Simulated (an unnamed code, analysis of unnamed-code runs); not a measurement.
# Lu_Ta (−2) in a 64-atom cell of LiTaF6 (R-3), part 2 of 2

How does the lattice of LiTaF6 (R-3) respond to Lu_Ta at charge −2, and which states lie at the filling edge? The model is a cell of 64 host atoms with 1 Ta taken out and 1 Lu put in.

unnamed code; plane-wave PAW DFT, PBEsol; relaxation and single points of a defect supercell at fixed charge in a uniform background.

So far: Starting point; Geometry, PBEsol.

**2. Geometry, PBEsol (continued)**

Level of this step: plane-wave PAW DFT, PBEsol; relaxation of all atoms of a defect supercell at fixed charge in a uniform background (unnamed code).

Step by step:

```
step  energy less that of the first step (eV)  largest force component (eV/Å)
   1                                   0.0000                          5.3796
   2                                  -4.5128                          1.5151
   3                                  -5.2432                          0.3102
   4                                  -5.3679                          0.1313
   5                                  -5.5034                          0.0724
   6                                  -5.5573                          0.0833
   7                                  -5.5757                          0.0477
   8                                  -5.5786                          0.0696
   9                                  -5.5799                          0.0351
  10                                  -5.5808                          0.0018
  11                                  -5.5808                          0.0017
  12                                  -5.5810                          0.0059
  13                                  -5.5811                          0.0088
  14                                  -5.5812                          0.0059
```

The atoms that moved most (Å, from the sites as typed, ahead of the random displacement):

```
atom      dx      dy      dz  length
 F31   0.183  -0.501   0.117   0.546
 F13   0.524  -0.094  -0.114   0.544
 F19  -0.339  -0.408  -0.116   0.543
 F46   0.341   0.404   0.119   0.542
 F56  -0.521   0.090   0.117   0.542
 F36  -0.181   0.497  -0.114   0.541
 F27  -0.190  -0.116   0.208   0.304
 F45   0.192  -0.106   0.210   0.303
```

The largest force component ends at 0.0059 eV/Å, within the tolerance of 0.01 eV/Å. The energy fell by 5.58 eV, counted from the randomly displaced start.

Neighbours of Lu58 at the end:

```
atom  distance (Å)
 F36         2.123
 F56         2.123
 F13         2.123
 F46         2.123
 F19         2.123
 F31         2.123
Li25         3.718
 Li9         3.718
Li17         3.718
Li49         3.719
Li33         3.719
Li41         3.721
```

**3. Single point**

This run also reports how far each state near the gap is spread.

Contents of qm2.point/input.yaml:

```yaml
crystal:
  checkpoint: "../qm2.relax_smeared.run"
  host: checkpoint
total_charge: -2
basis:
  ecutwfc: 420
  xc_grid: 2
hamiltonian:
  xc: pbesol
kpoints:
  mp_grid: { grid: [1, 1, 1] }
scf:
  occupations: { method: fermi_dirac, width: 0.01 }
  max_iter: 60
output:
  forces: true
  eigenvalues: true
  charged_corrections:
    epsilon: 2.05
    static_epsilon: 6.02
    defect_position: [0.5, 0.5, 0.5]
  eigenstates: { localisation: true }
  populations: true
  band_densities: [{ bands: [v1, v1] }, { bands: [c1, c1] }]
  write_density: true
  write_potential: true
  volumetric_format: npy
  elf: true
checkpoint:
  read: "../qm2.relax_smeared.run"
  write: "../qm2.point.run"
  compress: false
  write_wavefunctions: false
  write_every: 100000
```

The run is started by

```console
dft run input.yaml --threads 4 --pin off --max-ram 7536MiB --backend cpu --events-out ev --progress --plain --runs-dir out
```

Numbers of over 12 decimals in the logs are rounded to 6 here.

What it wrote:

```text
[...]
crystal.checkpoint: the structure is that of <dir>, a `relax` run, at its step 14: its result, under pbesol at a charge of -2 e; 64 atoms read, 0 with a starting moment; crystal.structure_sha256 for this input is
Lu: projections on atomic orbitals take those of the free atom [Kr 4d10] 4f14 5s2 5p6 5d1 6s2, of charge +0.00 (hamiltonian.pseudopotentials.projection_atoms); the dataset's partial waves leave at most 5.1e-5 of an orbital's norm unspanned inside its sphere
[...]
Crystal: 64 atoms, lattice volume = 974.976 Å³
Basis set: ecut = 420 eV, 19063 PW (Γ), exchange–correlation on 150×150×150 points (8 copies of the dense FFT grid, shifted against one another)
Bands: 303, of which v1, the nominal top of the filled ones, is band 239 counted from 1 (238 counted from 0)
Symmetry: 1 space group operations
[...]
k-points: 1
[...]
Stability of the state it starts from, as read at its close in the unpolarized treatment: not read negative (Ritz values of 1 − χ₀K, real part plus size of imaginary part, from 1.0 to 1.0, by its mixing steps under no symmetry)
[...]
SCF iter   1: F=—  HF=-123368.889327 eV  |F-HF|=—  |Δ(HF+E_count)|=         —  Δρ=1.53e-6  dr2=1.38e-8  ethr=9.16e-12  ⟨swp⟩=5.0  Hψ=781  notcnv=0
[...]
SCF iter   2: F=-123368.889327 eV  HF=-123368.889327 eV  |F-HF|=2.15e-9  |Δ(HF+E_count)|=   3.75e-9  Δρ=7.62e-7  dr2=5.58e-9  ethr=2.90e-12  ⟨swp⟩=7.0  Hψ=1721  notcnv=0
SCF 1 converged in 2 iterations: F = -123368.889327 eV  dr2 = 5.58e-9
[...]
SCF converged after 2 iterations
Free energy (F): -123368.889327 eV
[...]
Internal energy: -123368.889327 eV  (E = F + TS)
E sigma→0 (E₀):  -123368.889327 eV
Fermi energy:    3.638673 eV
[...]
--- Forces (eV/Å), atoms counted from 1 ---
  atom   1  Li     0.00138021    -0.00113950     0.00088976
  atom   2  Ta    -0.00193156     0.00079502    -0.00189827
  [... 10 atoms left out ...]
  atom  13  F      0.00069962    -0.00151531     0.00241129
  [... 3 atoms left out ...]
  atom  17  Li    -0.00123851     0.00187531    -0.00178303
  [... 1 atom left out ...]
  atom  19  F      0.00076324    -0.00266571     0.00591217
  [... 5 atoms left out ...]
  atom  25  Li     0.00123697    -0.00136256     0.00009151
  [... 5 atoms left out ...]
  atom  31  F     -0.00264487    -0.00002529    -0.00148676
  [... 4 atoms left out ...]
  atom  36  F      0.00029132     0.00037151     0.00294642
  [... 9 atoms left out ...]
  atom  46  F      0.00327678    -0.00077010    -0.00249356
  [... 2 atoms left out ...]
  atom  49  Li    -0.00089516    -0.00015143     0.00124805
  [... 6 atoms left out ...]
  atom  56  F     -0.00100903     0.00125318    -0.00333778
  [... 1 atom left out ...]
  atom  58  Lu     0.00138885    -0.00106527     0.00165582
  [... 6 atoms left out ...]
  max |Σ_I F_I| component: 4.91e-5 eV/Å
--- Charged-cell corrections in eV (Makov–Payne, q = -2.000 e, ε = 2.050 of the electrons, 6.020 with the ions) ---
[...]
E_corr1          = +4.092006  (monopole, q²α_M/2εL)
  F Makov-Payne    = n/a  (the rows are of the electrons' constant alone; dft place-levels tells what screens the charge)
[...]
--- Band table (eV) ---
[...]
--- Löwdin populations: 64 sites ---
  site symbol       q [e]
     0     Li      2.2442
     1     Ta     10.9544
  [... 10 atoms left out ...]
    12      F      7.6065
  [... 3 atoms left out ...]
    16     Li      2.2364
  [... 1 atom left out ...]
    18      F      7.6065
  [... 5 atoms left out ...]
    24     Li      2.2365
  [... 5 atoms left out ...]
    30      F      7.6065
  [... 4 atoms left out ...]
    35      F      7.6064
  [... 9 atoms left out ...]
    45      F      7.6064
  [... 2 atoms left out ...]
    48     Li      2.2364
  [... 6 atoms left out ...]
    55      F      7.6065
  [... 1 atom left out ...]
    57     Lu     23.7569
  [... 6 atoms left out ...]
  spilling = 0.003784 (of n_electrons = 478.000000)
--- Band densities, each state counted as filled ---
  window                                       electrons  max residual (eV)  cut levels
  bands: [v1, v1]                               2.000000            8.2e-10           0
  bands: [c1, c1]                               2.000000             6.9e-6           1
```

It took 6.4 s on 4 threads of Arm Neoverse V2, shared host; peak memory 1.3 GiB; 23 s of CPU time.

States next to the filling edge at the first k-point, on the run's own zero (eigenstates.tsv). The participation number counts the atoms that a state is spread over, of 64; bands count from 0.

```
spin  band  energy (eV)  occupation  participation  largest share on  share
both   233        1.897        2.00            1.3              Lu58   0.88
both   234        1.907        2.00            1.3              Lu58   0.86
both   235        1.907        2.00            1.3              Lu58   0.86
both   236        2.138        2.00            1.6              Lu58   0.80
both   237        2.139        2.00            1.6              Lu58   0.80
both   238        2.148        2.00            1.6              Lu58   0.79
both   239        5.133        0.00           10.6              Ta10   0.24
both   240        5.134        0.00           11.0              Ta18   0.19
both   241        5.138        0.00           12.7              Ta42   0.15
both   242        5.200        0.00           10.5              Ta10   0.18
both   243        5.200        0.00           10.3              Ta18   0.23
```

Under PBEsol at the zone centre alone, the highest filled state is spread over 2 of 64 atoms, and the lowest empty one, 2.98 eV above it, is spread over 11 of 64 atoms.

Valence electrons by atom (Löwdin), nearest atoms first, with the excess over far atoms of the same element, which can also hold differences between inequivalent host sites (the log counts sites from 0):

```
atom  distance from the centre (Å)  electrons  excess
Lu58                          0.00     23.757       -
 F56                          2.12      7.606   0.164
 F36                          2.12      7.606   0.164
 F19                          2.12      7.607   0.164
 F31                          2.12      7.607   0.164
 F46                          2.12      7.606   0.164
 F13                          2.13      7.606   0.164
Li17                          3.72      2.236  -0.008
```

Smooth density of the highest filled band in the ac plane at fractional y = 0.500, through the centre, with atoms of Ta and Lu within 0.45 Å of it.

Ten steps, logarithmic in the rise over the least value, from '0' (0.0 Å⁻³) to '9' (3.9 Å⁻³), each cell a mean:
```
0000000000000000000000000000000
0000000000000000000000000000000
0000000000000000000000000000000
0000000000000000000000000000000
0000000000000000000000000000000
0000000000000000000000000000000
0000000000000000000000000000000
0000000000000000000000000000000
0000000000000000000000000000000
0000000000000110000000000000000
0000000000000366300000000000000
0000000000000179840000000000000
0000000000000048850000000000000
0000000000000001441000000000000
0000000000000000000000000000000
0000000000000000000000000000000
0000000000000000000000000000000
0000000000000000000000000000000
0000000000000000000000000000000
0000000000000000000000000000000
0000000000000000000000000000000
0000000000000000000000000000000
0000000000000000000000000000000
0000000000000000000000000000000
```
Columns run along a (11.1 Å), rows up along c (11.1 Å). Atoms in or near the plane, at fractional coordinates: Ta at (0.00, 0.00), Ta at (0.00, 0.50), Ta at (0.50, 0.00), Lu at (0.50, 0.50).

Smooth density of the lowest empty band in the ac plane at fractional y = 0.500, through the centre, with atoms of Ta and Lu within 0.45 Å of it.

Ten steps, logarithmic in the rise over the least value, from '0' (0.00 Å⁻³) to '9' (0.12 Å⁻³), each cell a mean:
```
8898520000014676787520000003577
9866531000001343687520000000136
6752221000000010356420000000013
2331000000000000012210000000000
0000000000000000000000000000000
0000000000000000000000000000000
0000000000000000000000000000000
0000000000000000000000000000000
2000000000000000000000000023333
6410000000000000000000000025677
8631000000000000000000000014787
6530000000000000000000000001356
7774100000000000000000000000257
7886410000000000000000000000147
5565310000000000000000000000013
1222100000000000000000000000000
0000000000000000000000000000000
0000000000000000000000000000000
0000000000000000000000000000000
0000000000000000000000000000010
2000000000123320000000000000354
7310000000146762221000000234378
8542000000146885564100000147879
7886300000036876786310000036997
```
Columns run along a (11.1 Å), rows up along c (11.1 Å). Atoms in or near the plane, at fractional coordinates: Ta at (0.00, 0.00), Ta at (0.00, 0.50), Ta at (0.50, 0.00), Lu at (0.50, 0.50).

Valence density in the ac plane at fractional y = 0.500, through the centre, with atoms of Ta and Lu within 0.45 Å of it. It is the smooth field of the valence electrons, not physical close to the nuclei.

Ten steps, logarithmic in the rise over the least value, from '_' (0 e/Å³) to '@' (37 e/Å³), each cell a mean:
```
++++==..__________________::==++++++--..________________..--++
====--..____________________..--====::..__________________..::
........______________________........________________________
__........______________________......________________________
______....________________________....________________________
______________________....____________________________________
______________________::::::__________________________________
______________________..::::..________________________________
________________________......__________________________....__
......__________________..::--::..______________________..::::
==--....________________..==####++::__________________..::==++
++++--..________________..==%%@@%%++::________________..::==++
++++==..__________________::++%%@@##--________________....--++
====--..____________________..==++++::..______________......::
........________________________......________________________
________________________________........______________________
__________________________________..::::..____________________
____________________________________..::..____________________
______________________________________________________________
________________________......________________________......__
________________________......________________________......__
..______________________..::::::..______________________..::::
==--..__________________..==++++--..__________________..::==++
++++--..________________..--++++++==..__________________::==++
```
Columns run along a (11.1 Å), rows up along c (11.1 Å). Atoms in or near the plane, at fractional coordinates: Ta at (0.00, 0.00), Ta at (0.00, 0.50), Ta at (0.50, 0.00), Lu at (0.50, 0.50).

**4. Outcome**

```yaml
charge: −2
total_moment: none, the run has no spin polarisation
energy_gained_in_the_first_finished_relaxation_of_this_state_as_set_up: 5.58 eV, from the randomly displaced start
largest_displacement_from_the_ideal_sites: 0.55 Å
neighbours_of_lu58: F 2.12, F 2.12, F 2.12, F 2.12, F 2.12, F 2.12 Å
move_of_lu58_off_its_site: 0.00 Å
highest_filled_state_at_the_first_k_point: spread over 2 of 64 atoms
lowest_empty_state_at_the_first_k_point: 2.98 eV above it, spread over 11 of 64 atoms
```

In words: At charge −2 the cell relaxes by 5.58 eV from its start (a figure that depends in part on that start) in its first finished relaxation; after the last one (PBEsol) atoms stand up to 0.55 Å from the ideal sites; at the first k-point the highest filled state is spread over 2 of 64 atoms and the lowest empty one lies 2.98 eV above it. The energy fell by 5.581 eV from the randomly displaced start; against the sites as typed, F31 ends farthest off, by 0.55 Å. Keep in mind: sampling at the zone centre alone can move energies of charged and open-shell states by tenths of an eV or more in cells of this size; PBEsol makes the gap too small and tends to spread out bound carriers; spin–orbit coupling, which can matter with heavy atoms, is left out.

[Logs are printed without paths, hosts, clocks, repeated set-up lines and the standing remarks that a program may print on its own settings, such as how far it seeks lower states.]

[Hosts, paths, dates, database ids (printed as entryN), source tags and the programs' standing remarks are cut or masked in the printed files.]

[A defect's name tells the site on which it was built; relaxed atoms can leave that site.]

[For some hosts the program warned that the k-mesh of the response run may be too coarse for force constants and the static dielectric constant; such warnings are not shown here.]
